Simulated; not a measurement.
# Charge state +1 of V_Mg in MgH2 (Pbcn)

One charge state (+1) of a vacancy in MgH2 (Pbcn), run in a cell of 72 host atoms with 1 Mg taken out.

Method: plane-wave PAW DFT, PBEsol; relaxation and single points of a defect supercell at fixed charge in a uniform background.

## 1. Set-up

The cell holds 71 atoms: 23 Mg and 48 H. Cell: a = 10.451 Å, b = 7.009 Å, c = 9.789 Å, α = 90.0°, β = 90.0°, γ = 98.6°. It derives from MgH2 (space group Pbcn). Nearest the centre at fractional (0.557, 0.613, 0.625): H64 at 1.90 Å, H68 at 1.90 Å, H70 at 1.94 Å, H26 at 1.94 Å, H58 at 1.99 Å, H49 at 1.99 Å, Mg38 at 3.06 Å, Mg2 at 3.06 Å. The cell carries charge +1.

Coordinates:

```xyz
71
Lattice="8.9521 5.3937 0.0000 -4.4760 5.3937 0.0000 0.0000 0.0000 9.7893" Properties=species:S:1:pos:R:3 pbc="T T T"
Mg   -2.2380    4.4793    3.6710
Mg    2.2380    4.4793    3.6710
Mg    6.7140    4.4793    3.6710
Mg    0.0000    3.6112    1.2237
Mg    4.4760    3.6112    1.2237
Mg    4.4760    9.0049    1.2237
Mg   -2.2380    6.3081    1.2237
Mg    2.2380    6.3081    1.2237
Mg    6.7140    6.3081    1.2237
Mg    0.0000    1.7824    3.6710
Mg    0.0000    7.1761    3.6710
Mg    4.4760    7.1761    3.6710
H    -1.2085    4.8215    2.0611
H     3.2675    4.8215    2.0611
H     7.7435    4.8215    2.0611
H     1.0295    3.2690    2.8335
H     1.0295    8.6626    2.8335
H     5.5055    8.6626    2.8335
H    -1.0295    3.2690    4.5085
H     3.4466    3.2690    4.5085
H     3.4466    8.6626    4.5085
H    -3.2675    4.8215    0.3862
H     1.2085    4.8215    0.3862
H     5.6846    4.8215    0.3862
H    -1.2085    5.9658    4.5085
H     3.2675    5.9658    4.5085
H     7.7435    5.9658    4.5085
H     1.0295    2.1247    0.3862
H     1.0295    7.5184    0.3862
H     5.5055    7.5184    0.3862
H    -1.0295    2.1247    2.0611
H     3.4466    2.1247    2.0611
H     3.4466    7.5184    2.0611
H    -3.2675    5.9658    2.8335
H     1.2085    5.9658    2.8335
H     5.6846    5.9658    2.8335
Mg   -2.2380    4.4793    8.5656
Mg    2.2380    4.4793    8.5656
Mg    6.7140    4.4793    8.5656
Mg    0.0000    3.6112    6.1183
Mg    4.4760    3.6112    6.1183
Mg    4.4760    9.0049    6.1183
Mg   -2.2380    6.3081    6.1183
Mg    6.7140    6.3081    6.1183
Mg    0.0000    1.7824    8.5656
Mg    0.0000    7.1761    8.5656
Mg    4.4760    7.1761    8.5656
H    -1.2085    4.8215    6.9558
H     3.2675    4.8215    6.9558
H     7.7435    4.8215    6.9558
H     1.0295    3.2690    7.7282
H     1.0295    8.6626    7.7282
H     5.5055    8.6626    7.7282
H    -1.0295    3.2690    9.4031
H     3.4466    3.2690    9.4031
H     3.4466    8.6626    9.4031
H    -3.2675    4.8215    5.2808
H     1.2085    4.8215    5.2808
H     5.6846    4.8215    5.2808
H    -1.2085    5.9658    9.4031
H     3.2675    5.9658    9.4031
H     7.7435    5.9658    9.4031
H     1.0295    2.1247    5.2808
H     1.0295    7.5184    5.2808
H     5.5055    7.5184    5.2808
H    -1.0295    2.1247    6.9558
H     3.4466    2.1247    6.9558
H     3.4466    7.5184    6.9558
H    -3.2675    5.9658    7.7282
H     1.2085    5.9658    7.7282
H     5.6846    5.9658    7.7282
```

Known beforehand: the electronic dielectric constant, (4.23, 4.33, 4.34), and the static one, (11.82, 11.40, 11.83), computed on the host (DFPT, PBEsol).

The cell's shortest repeat is 7.0 Å.

Spin is on, and the cell's moment is fixed at 1 μB.

## 2. Geometry, PBEsol

Each atom starts 0.05 Å or so off its site in a random direction. Forces are taken at the zone centre alone. The cell holds 1 electron fewer than the neutral one, with a uniform background that keeps it neutral on the whole. The electron count is odd, so at least one spin is unpaired; this run locks the moment at 1 μB.

Contents of qp1_M1.relax/input.yaml:

```yaml
crystal:
  lattice:
    - [8.95206302, 5.39366888, 0.0]
    - [-4.47603151, 5.39366888, 0.0]
    - [0.0, 0.0, 4.89464524]
  atoms:
    - { symbol: Mg, position: [0.11015604, 0.72031208, 0.75] }
    - { symbol: Mg, position: [0.44348938, 0.38697875, 0.75] }
    - { symbol: Mg, position: [0.77682271, 0.05364542, 0.75] }
    - { symbol: Mg, position: [0.22317729, 0.44635458, 0.25] }
    - { symbol: Mg, position: [0.55651062, 0.11302125, 0.25] }
    - { symbol: Mg, position: [0.88984396, 0.77968792, 0.25] }
    - { symbol: Mg, position: [0.22317729, 0.94635458, 0.25] }
    - { symbol: Mg, position: [0.55651062, 0.61302125, 0.25] }
    - { symbol: Mg, position: [0.88984396, 0.27968792, 0.25] }
    - { symbol: Mg, position: [0.11015604, 0.22031208, 0.75] }
    - { symbol: Mg, position: [0.44348938, 0.88697875, 0.75] }
    - { symbol: Mg, position: [0.77682271, 0.55364542, 0.75] }
    - { symbol: H, position: [0.20797435, 0.68595284, 0.42110026] }
    - { symbol: H, position: [0.54130768, 0.35261951, 0.42110026] }
    - { symbol: H, position: [0.87464102, 0.01928618, 0.42110026] }
    - { symbol: H, position: [0.27868955, 0.32738325, 0.57889974] }
    - { symbol: H, position: [0.61202289, 0.99404992, 0.57889974] }
    - { symbol: H, position: [0.94535622, 0.66071658, 0.57889974] }
    - { symbol: H, position: [0.12535898, 0.48071382, 0.92110026] }
    - { symbol: H, position: [0.45869232, 0.14738049, 0.92110026] }
    - { symbol: H, position: [0.79202565, 0.81404716, 0.92110026] }
    - { symbol: H, position: [0.05464378, 0.83928342, 0.07889974] }
    - { symbol: H, position: [0.38797711, 0.50595008, 0.07889974] }
    - { symbol: H, position: [0.72131045, 0.17261675, 0.07889974] }
    - { symbol: H, position: [0.27868955, 0.82738325, 0.92110026] }
    - { symbol: H, position: [0.61202289, 0.49404992, 0.92110026] }
    - { symbol: H, position: [0.94535622, 0.16071658, 0.92110026] }
    - { symbol: H, position: [0.20797435, 0.18595284, 0.07889974] }
    - { symbol: H, position: [0.54130768, 0.85261951, 0.07889974] }
    - { symbol: H, position: [0.87464102, 0.51928618, 0.07889974] }
    - { symbol: H, position: [0.05464378, 0.33928342, 0.42110026] }
    - { symbol: H, position: [0.38797711, 0.00595008, 0.42110026] }
    - { symbol: H, position: [0.72131045, 0.67261675, 0.42110026] }
    - { symbol: H, position: [0.12535898, 0.98071382, 0.57889974] }
    - { symbol: H, position: [0.45869232, 0.64738049, 0.57889974] }
    - { symbol: H, position: [0.79202565, 0.31404716, 0.57889974] }
  supercell: [1, 1, 2]
  defects: [{ vacancy: 43 }]
total_charge: 1
basis:
  ecutwfc: 420
  xc_grid: 2
hamiltonian:
  xc: pbesol
kpoints:
  mp_grid: { grid: [1, 1, 1] }
magnetization:
  spin_polarized: true
  initial_magnetization: 1
  spin_locking: { lock_magnetization: hard }
scf:
  occupations: { method: fixed }
  max_iter: 60
output:
  forces: true
  charged_corrections: { epsilon: [4.23, 4.33, 4.34], static_epsilon: [11.82, 11.4, 11.83] }
relax:
  f_tol: 0.02
  max_steps: 80
  random_displacement: { amplitude: 0.05, seed: 9998 }
checkpoint:
  write: "../qp1_M1.relax.run"
  compress: false
  write_wavefunctions: true
  write_every: 100000
```

Run with:

```bash
$ dft run input.yaml --threads 4 --pin off --max-ram 6594MiB --backend cpu --events-out ev --progress --plain --runs-dir out
```

Numbers of over 12 decimals in the logs are rounded to 6 here.

The program printed:

```text
[... repeated set-up lines and file paths are left out, and long positions are rounded to six places ...]
Engine: dft, aarch64-unknown-linux-gnu
Pseudopotentials: kind: paw
Pseudopotential: Mg, paw, valence charge 10, recommended cutoff 420 eV (normal), Mg.paw
Pseudopotential: H, paw, valence charge 1, recommended cutoff 420 eV (normal), H.paw
Functional definition: PBEsol
  exchange = pbesol_x
  correlation = pbesol_c
Crystal: 71 atoms, lattice volume = 709.006 Å³
Basis set: ecut = 420 eV, 13899 PW (Γ), exchange–correlation on 144×96×144 points (8 copies of the dense FFT grid, shifted against one another)
Bands: 210, of which v1, the nominal top of the filled ones, is band 139 counted from 1 (138 counted from 0)
Symmetry: 1 space group operations
k-points: 1
Non-local potential: Mg, projectors of the file, l = 0: 3, l = 1: 2, l = 2: 1
Non-local potential: H, projectors of the file, l = 0: 2, l = 1: 1
PAW form: soft (Blöchl's): semilocal exchange-correlation on the pseudo side does not see the compensation charge
PAW frozen core: Mg, regenerated for the run's functional, and the local potential with it (the file was generated under x = pbe(κ = 0.804, μ = 0.219515), c = pbe(β = 0.066725))
PAW one-centre angular grid: Mg, 110 points (default); XC on 64 Gauss nodes
PAW one-centre angular grid: H, 110 points (default); XC on 64 Gauss nodes
Initial density: superposition of atomic densities (chi_scale 0.1, normalization cell, long waves kept (reshape's long-wave potential 0.03 eV rms))
Starting moments: Σ|m| = 1 μB on 71 of 71 sites
Initial wavefunctions: pseudopotential atomic-orbital guess
Functional: x = pbesol(κ = 0.804, μ = 0.123457), c = pbesol(β = 0.046)
SCF iter   1: F=—  HF=-44749.490982 eV  |F-HF|=—  |Δ(HF+E_count)|=         —  Δρ=3.61e-2 (↑3.61e-2 ↓3.53e-2)  dr2=3.29e1  dr2_m=7.05e-2  M=1.000 μB ∫|m|=1.033 μB  β_m=0.30  ethr=3.10e-3  ⟨swp⟩=5.0  Hψ=1142  notcnv=0  defer=138
preconditioner: auto → Resta (q_TF=auto, 2.333 Å⁻¹)  ε∞=2.5  [insulator: Δε(μ)=0.084 eV  Ē_g=11.151 eV  n_scr=156 (ndim 8)  ℏωp=13.4 eV  f_vac=0.000  ε∞_Penn≈2.5]
spin=Collinear: Resta preconditioning applied to the charge; magnetization (m = ρ↑ − ρ↓) channel mixes plain (no charge-response kernel on spin).
SCF iter   2: F=—  HF=-44743.550970 eV  |F-HF|=—  |Δ(HF+E_count)|=    5.94e0  Δρ=2.39e-2 (↑2.39e-2 ↓2.33e-2)  dr2=1.51e1  dr2_m=4.61e-2  M=1.000 μB ∫|m|=1.051 μB  β_m=0.57  ethr=3.10e-3  ⟨swp⟩=2.0  Hψ=441  notcnv=0  defer=138
SCF iter   3: F=—  HF=-44740.843242 eV  |F-HF|=—  |Δ(HF+E_count)|=    2.71e0  Δρ=1.75e-2 (↑1.14e-2 ↓1.75e-2)  dr2=1.43e1  dr2_m=2.31e-1  M=1.000 μB ∫|m|=1.115 μB  β_m=0.45  ethr=3.10e-3  ⟨swp⟩=3.0  Hψ=398  notcnv=0  defer=139
SCF iter   4: F=—  HF=-44739.068746 eV  |F-HF|=—  |Δ(HF+E_count)|=    1.77e0  Δρ=1.01e-2 (↑5.91e-3 ↓1.01e-2)  dr2=3.70e0  dr2_m=8.04e-2  M=1.000 μB ∫|m|=1.129 μB  β_m=0.37  ethr=3.10e-3  ⟨swp⟩=2.0  Hψ=440  notcnv=0  defer=139
SCF iter   5: F=—  HF=-44738.743473 eV  |F-HF|=—  |Δ(HF+E_count)|=   3.25e-1  Δρ=6.57e-3 (↑3.10e-3 ↓6.57e-3)  dr2=1.07e0  dr2_m=5.20e-2  M=1.000 μB ∫|m|=1.124 μB  β_m=0.68  ethr=1.34e-3  ⟨swp⟩=2.0  Hψ=368  notcnv=0  defer=134
SCF iter   6: F=—  HF=-44739.156974 eV  |F-HF|=—  |Δ(HF+E_count)|=   4.14e-1  Δρ=9.47e-3 (↑8.42e-3 ↓9.47e-3)  dr2=5.72e0  dr2_m=5.15e-2  M=1.000 μB ∫|m|=1.092 μB  β_m=0.45  ethr=3.85e-4  ⟨swp⟩=3.5  Hψ=371  notcnv=0  defer=139  recentre
SCF iter   7: F=—  HF=-44738.685708 eV  |F-HF|=—  |Δ(HF+E_count)|=   4.71e-1  Δρ=2.29e-3 (↑1.61e-3 ↓2.29e-3)  dr2=1.78e-1  dr2_m=2.81e-3  M=1.000 μB ∫|m|=1.119 μB  β_m=0.43  ethr=3.85e-4  ⟨swp⟩=2.0  Hψ=480  notcnv=0  defer=139
SCF iter   8: F=—  HF=-44738.674403 eV  |F-HF|=—  |Δ(HF+E_count)|=   1.13e-2  Δρ=1.30e-3 (↑9.09e-4 ↓1.30e-3)  dr2=4.69e-2  dr2_m=1.80e-3  M=1.000 μB ∫|m|=1.126 μB  β_m=0.55  ethr=6.41e-5  ⟨swp⟩=2.0  Hψ=310  notcnv=0  defer=139
SCF iter   9: F=—  HF=-44738.674719 eV  |F-HF|=—  |Δ(HF+E_count)|=   3.16e-4  Δρ=1.25e-3 (↑5.49e-4 ↓1.25e-3)  dr2=3.53e-2  dr2_m=2.16e-3  M=1.000 μB ∫|m|=1.143 μB  β_m=0.49  ethr=1.69e-5  ⟨swp⟩=2.0  Hψ=340  notcnv=0  defer=139
SCF iter  10: F=—  HF=-44738.673766 eV  |F-HF|=—  |Δ(HF+E_count)|=   9.53e-4  Δρ=5.45e-4 (↑3.67e-4 ↓5.45e-4)  dr2=1.05e-2  dr2_m=3.97e-4  M=1.000 μB ∫|m|=1.139 μB  β_m=0.52  ethr=1.27e-5  ⟨swp⟩=2.0  Hψ=324  notcnv=0  defer=139
SCF iter  11: F=—  HF=-44738.674325 eV  |F-HF|=—  |Δ(HF+E_count)|=   5.59e-4  Δρ=1.02e-3 (↑2.01e-4 ↓1.02e-3)  dr2=1.55e-2  dr2_m=2.07e-3  M=1.000 μB ∫|m|=1.160 μB  β_m=0.49  ethr=3.80e-6  ⟨swp⟩=2.0  Hψ=324  notcnv=0  defer=139
SCF iter  12: F=—  HF=-44738.674572 eV  |F-HF|=—  |Δ(HF+E_count)|=   2.47e-4  Δρ=7.87e-4 (↑1.40e-4 ↓7.87e-4)  dr2=1.06e-2  dr2_m=1.19e-3  M=1.000 μB ∫|m|=1.160 μB  β_m=0.75  ethr=3.80e-6  ⟨swp⟩=1.5  Hψ=289  notcnv=0  defer=135
SCF iter  13: F=—  HF=-44738.675006 eV  |F-HF|=—  |Δ(HF+E_count)|=   4.34e-4  Δρ=2.71e-4 (↑2.26e-4 ↓2.71e-4)  dr2=3.15e-3  dr2_m=1.29e-4  M=1.000 μB ∫|m|=1.159 μB  β_m=0.55  ethr=3.80e-6  ⟨swp⟩=2.0  Hψ=313  notcnv=0  defer=135
SCF iter  14: F=—  HF=-44738.675011 eV  |F-HF|=—  |Δ(HF+E_count)|=   4.91e-6  Δρ=1.08e-4 (↑6.56e-5 ↓1.08e-4)  dr2=1.13e-4  dr2_m=4.33e-5  M=1.000 μB ∫|m|=1.161 μB  β_m=0.57  ethr=1.14e-6  ⟨swp⟩=1.5  Hψ=438  notcnv=0  defer=134
SCF iter  15: F=—  HF=-44738.675080 eV  |F-HF|=—  |Δ(HF+E_count)|=   6.93e-5  Δρ=7.24e-5 (↑4.72e-5 ↓7.24e-5)  dr2=4.98e-5  dr2_m=1.94e-5  M=1.000 μB ∫|m|=1.166 μB  β_m=0.70  ethr=4.08e-8  ⟨swp⟩=2.5  Hψ=380  notcnv=0  defer=134
SCF iter  16: F=—  HF=-44738.675133 eV  |F-HF|=—  |Δ(HF+E_count)|=   5.29e-5  Δρ=8.68e-5 (↑6.84e-5 ↓8.68e-5)  dr2=2.36e-4  dr2_m=1.99e-5  M=1.000 μB ∫|m|=1.171 μB  β_m=0.37  ethr=1.80e-8  ⟨swp⟩=2.0  Hψ=375  notcnv=0  defer=134  recentre
SCF iter  17: F=—  HF=-44738.675147 eV  |F-HF|=—  |Δ(HF+E_count)|=   1.41e-5  Δρ=6.22e-5 (↑4.02e-5 ↓6.22e-5)  dr2=3.14e-5  dr2_m=1.53e-5  M=1.000 μB ∫|m|=1.176 μB  β_m=0.57  ethr=1.80e-8  ⟨swp⟩=2.0  Hψ=372  notcnv=0  defer=134
SCF iter  18: F=—  HF=-44738.675245 eV  |F-HF|=—  |Δ(HF+E_count)|=   9.86e-5  Δρ=6.69e-5 (↑4.95e-5 ↓6.69e-5)  dr2=1.85e-5  dr2_m=2.08e-5  M=1.000 μB ∫|m|=1.200 μB  β_m=0.89  ethr=1.13e-8  ⟨swp⟩=3.0  Hψ=401  notcnv=0  defer=134
SCF iter  19: F=—  HF=-44738.675335 eV  |F-HF|=—  |Δ(HF+E_count)|=   8.95e-5  Δρ=1.15e-4 (↑5.65e-5 ↓1.15e-4)  dr2=1.28e-4  dr2_m=4.17e-5  M=1.000 μB ∫|m|=1.222 μB  β_m=0.23  ethr=6.68e-9  ⟨swp⟩=3.0  Hψ=386  notcnv=0  defer=135  recentre
[...]
relax step  16: F+E_penalty+E_count = -44743.77208706 eV  Δ(F+E_penalty+E_count) = -2.636e-2 eV  max|allowed force component| = 2.524e-1 eV/Å  Δτ_max = 0.2000 Å  (5 SCF iters, dr2 threshold 1.00e-4 eV, accepted)
relax step  17: F+E_penalty+E_count = -44743.78966245 eV  Δ(F+E_penalty+E_count) = -1.758e-2 eV  max|allowed force component| = 6.110e-1 eV/Å  Δτ_max = 0.1909 Å  (5 SCF iters, dr2 threshold 1.93e-5 eV, accepted)
relax step  18: F+E_penalty+E_count = -44743.80073917 eV  Δ(F+E_penalty+E_count) = -1.108e-2 eV  max|allowed force component| = 5.779e-1 eV/Å  Δτ_max = 0.1844 Å  (5 SCF iters, dr2 threshold 1.00e-4 eV, accepted)
relax step  19: F+E_penalty+E_count = -44743.72980650 eV  Δ(F+E_penalty+E_count) = +7.093e-2 eV  max|allowed force component| = 3.307e-1 eV/Å  Δτ_max = 0.2000 Å  (5 SCF iters, dr2 threshold 1.00e-4 eV, rejected (line search))
relax step  20: F+E_penalty+E_count = -44743.81712525 eV  Δ(F+E_penalty+E_count) = -1.639e-2 eV  max|allowed force component| = 1.506e-1 eV/Å  Δτ_max = 0.0829 Å  (7 SCF iters, accepted)
relax step  21: F+E_penalty+E_count = -44743.81771732 eV  Δ(F+E_penalty+E_count) = -5.921e-4 eV  max|allowed force component| = 4.947e-2 eV/Å  Δτ_max = 0.1000 Å  (6 SCF iters, dr2 threshold 1.54e-6 eV, accepted)
relax step  22: F+E_penalty+E_count = -44743.74234976 eV  Δ(F+E_penalty+E_count) = +7.537e-2 eV  max|allowed force component| = 3.090e-1 eV/Å  Δτ_max = 0.1500 Å  (7 SCF iters, rejected (line search))
relax step  23: F+E_penalty+E_count = -44743.81442737 eV  Δ(F+E_penalty+E_count) = +3.290e-3 eV  max|allowed force component| = 1.238e-1 eV/Å  Δτ_max = 0.0750 Å  (7 SCF iters, rejected (line search))
relax step  24: F+E_penalty+E_count = -44743.82038427 eV  Δ(F+E_penalty+E_count) = -2.667e-3 eV  max|allowed force component| = 1.234e-2 eV/Å  Δτ_max = 0.0251 Å  (6 SCF iters, accepted)
SCF iter   1: F=—  HF=-44743.821499 eV  |F-HF|=—  |Δ(HF+E_count)|=         —  Δρ=5.18e-4 (↑5.11e-4 ↓5.18e-4)  dr2=4.49e-3  dr2_m=1.32e-6  M=1.000 μB ∫|m|=1.075 μB  β_m=0.30  ethr=1.43e-5  ⟨swp⟩=5.0  Hψ=635  notcnv=0  defer=139
SCF iter   2: F=—  HF=-44743.820825 eV  |F-HF|=—  |Δ(HF+E_count)|=   6.75e-4  Δρ=3.47e-4 (↑3.41e-4 ↓3.47e-4)  dr2=1.98e-3  dr2_m=6.55e-7  M=1.000 μB ∫|m|=1.075 μB  β_m=0.60  ethr=1.62e-6  ⟨swp⟩=2.0  Hψ=438  notcnv=0  defer=139
SCF iter   3: F=—  HF=-44743.820360 eV  |F-HF|=—  |Δ(HF+E_count)|=   4.65e-4  Δρ=2.52e-5 (↑2.44e-5 ↓2.52e-5)  dr2=1.65e-5  dr2_m=2.72e-8  M=1.000 μB ∫|m|=1.075 μB  β_m=0.80  ethr=7.16e-7  ⟨swp⟩=2.0  Hψ=379  notcnv=0  defer=132
SCF iter   4: F=—  HF=-44743.820566 eV  |F-HF|=—  |Δ(HF+E_count)|=   2.06e-4  Δρ=3.87e-6 (↑3.78e-6 ↓3.87e-6)  dr2=4.54e-7  dr2_m=3.63e-9  M=1.000 μB ∫|m|=1.075 μB  β_m=0.90  ethr=5.95e-9  ⟨swp⟩=2.0  Hψ=381  notcnv=0  defer=132
SCF iter   5: F=-44743.820566 eV  HF=-44743.820566 eV  |F-HF|=1.06e-8  |Δ(HF+E_count)|=   1.77e-7  Δρ=7.93e-7 (↑7.93e-7 ↓7.92e-7)  dr2=2.03e-8  dr2_m=2.18e-10  M=1.000 μB ∫|m|=1.075 μB  ethr=3.61e-11  ⟨swp⟩=4.0  Hψ=982  notcnv=0
SCF 25 converged in 5 iterations: F = -44743.820566 eV  dr2 = 2.03e-8
relax step  25: F+E_penalty+E_count = -44743.82056600 eV  Δ(F+E_penalty+E_count) = -1.817e-4 eV  max|allowed force component| = 9.205e-3 eV/Å  Δτ_max = 0.0289 Å  (5 SCF iters, accepted)
NSCF: frozen V_eff on 1 k-points
the band table was solved once a step of the walk had ended and its energy, with any forces and stress, was formed, with the checks that follow a solve (2036 applications of the Hamiltonian). They found nothing against the state; [...]
SCF converged after 5 iterations
Magnetization: 1.0000 μB (139.0000 up, 138.0000 down)
Absolute magnetization: 1.0751 μB (∫|ρ↑−ρ↓|, with the PAW one-centre terms)
Spin contamination: 0.0026 ħ² per cell (⟨S²⟩ above its minimum at these occupations)
Per-site moments (μB) at R_I (Å): [(0.000195246, 0.789612), (0.000730282, 0.765856), (0.000317243, 0.790205), [... 68 left out ...]
Free energy (F): -44743.820566 eV
Harris-Foulkes:  -44743.820566 eV  (|F-HF|=1.06e-8)
Internal energy: -44743.820566 eV  (E = F + TS)
E sigma→0 (E₀):  -44743.820566 eV
Fermi energy:    4.113279 (↑ 4.113279, ↓ 2.187539) eV
--- Per-component energies (eV) ---
  E_band       = -8605.035841
  E_kinetic    = 2386.205245
  E_local      = -39974.503341  (includes V_loc(G=0)·N_el)
  E_nonlocal   = 2270.815875
  E_hartree    = 14377.662179
  E_xc         = -1080.164653
  E_vxc        = -1403.789919  (∫ρ·V_xc dr)
  E_paw        = -6487.565217  (= ΣΔE_a)
  E_vpaw       = -639.030836  (= ΣTr[D̂ρ^β])
  E_aug_tail   = -0.057769  (compensation charges beyond the density's cutoff)
  E_ewald      = -16237.566718
  E_core_change = 1.353832  (= ΣΔE_core)
  E_smearing   = -0.000000  (= −TS)
  E_closure    = 0.000000  (closes the sum)
  E_deformation_potential = 10.004189  (in the stress; not in F)
  Σ components = -44743.820566   (vs F -44743.820566, Δ=0.00e0)
--- Forces (eV/Å), atoms counted from 1 ---
  atom   1  Mg     0.00144495    -0.00011865    -0.00130538
  atom   2  Mg     0.00029731     0.00489351     0.00478234
  [... 18 atoms left out ...]
  atom  21  H     -0.00291444     0.00190695     0.00087747
  [... 4 atoms left out ...]
  atom  26  H     -0.00299120     0.00218060     0.00387416
  [... 11 atoms left out ...]
  atom  38  Mg     0.00048823    -0.00018456     0.00181400
  [... 10 atoms left out ...]
  atom  49  H      0.00023778     0.00505433    -0.00070474
  [... 2 atoms left out ...]
  atom  52  H     -0.00158015    -0.00196912    -0.00167820
  [... 5 atoms left out ...]
  atom  58  H     -0.00167710    -0.00055916    -0.00293626
  [... 5 atoms left out ...]
  atom  64  H      0.00823924    -0.00857570    -0.00920433
  [... 3 atoms left out ...]
  atom  68  H      0.00508479    -0.00201776    -0.00200356
  [... 1 atom left out ...]
  atom  70  H     -0.00038175    -0.00156137     0.00033039
  [... 1 atom left out ...]
  max |Σ_I F_I| component: 3.77e-5 eV/Å
--- Charged-cell corrections in eV (Makov–Payne, q = +1.000 e, ε = [11.820, 11.400, 11.830]) ---
  F (periodic)     = -44743.820566  (uncorrected; the corrections below are reported, never added to it)
  E_corr1          = +0.187454  (monopole, q²α_M/2ε̄L, of the cell on which ε is isotropic)
  F Makov-Payne    = -44743.633112  (F + E_corr1; no measured alignment; for a localised charge, not one spread in a band: unchecked)
  no potential alignment in this run, which stands beside a crystal: run the host's input off dft write-host-input, and read the two finished runs by dft place-levels (neither reads a slab, a wire or a sheet, whose cell leaves a vacuum)
--- Band table (eV) ---
  k-point 0 ↑: bands = ["-71.6365", "-71.6048", "-71.5863", "-71.5687", [... 202 left out ...] "12.7600", "12.7787", "12.8199", "12.9578"]
  k-point 0 ↓: bands = ["-71.6340", "-71.6039", "-71.5682", "-71.5666", [... 202 left out ...] "12.7983", "12.8221", "12.9107", "13.0039"]
--- Relaxed structure (25 steps of the walk, 22 accepted, 0 SCFs on fresh bases) ---
  F+E_penalty+E_count = -44743.82056600 eV   max|allowed force component| = 9.205e-3 eV/Å
  atoms:
    - { symbol: Mg, position: [0.112070, 0.709960, 0.373151] }
    - { symbol: Mg, position: [0.455549, 0.354877, 0.360363] }
    [... 18 atoms left out ...]
    - { symbol: H, position: [0.784308, 0.805980, 0.467771] }
    [... 4 atoms left out ...]
    - { symbol: H, position: [0.600282, 0.461176, 0.470327] }
    [... 11 atoms left out ...]
    - { symbol: Mg, position: [0.434043, 0.398319, 0.867430] }
    [... 10 atoms left out ...]
    - { symbol: H, position: [0.669312, 0.589605, 0.694243] }
    [... 2 atoms left out ...]
    - { symbol: H, position: [0.611184, 0.987260, 0.774001] }
    [... 5 atoms left out ...]
    - { symbol: H, position: [0.543653, 0.711110, 0.521186] }
    [... 5 atoms left out ...]
    - { symbol: H, position: [0.521000, 0.799054, 0.559395] }
    [... 3 atoms left out ...]
    - { symbol: H, position: [0.679839, 0.696235, 0.723831] }
    [... 1 atom left out ...]
    - { symbol: H, position: [0.433306, 0.635039, 0.775681] }
    [... 1 atom left out ...]
```

Wall time 2.3 min (4 threads of Arm Neoverse V2, shared host); peak memory 1.1 GiB.

(Part 1 of 2 ends here.)

[Logs are printed without paths, hosts, clocks, repeated set-up lines and the standing remarks that a program may print on its own settings, such as how far it seeks lower states.]

[Hosts, paths, dates, database ids (printed as entryN), source tags and the programs' standing remarks are cut or masked in the printed files.]

[A defect's name tells the site on which it was built; relaxed atoms can leave that site.]

[For some hosts the program warned that the k-mesh of the response run may be too coarse for force constants and the static dielectric constant; such warnings are not shown here.]
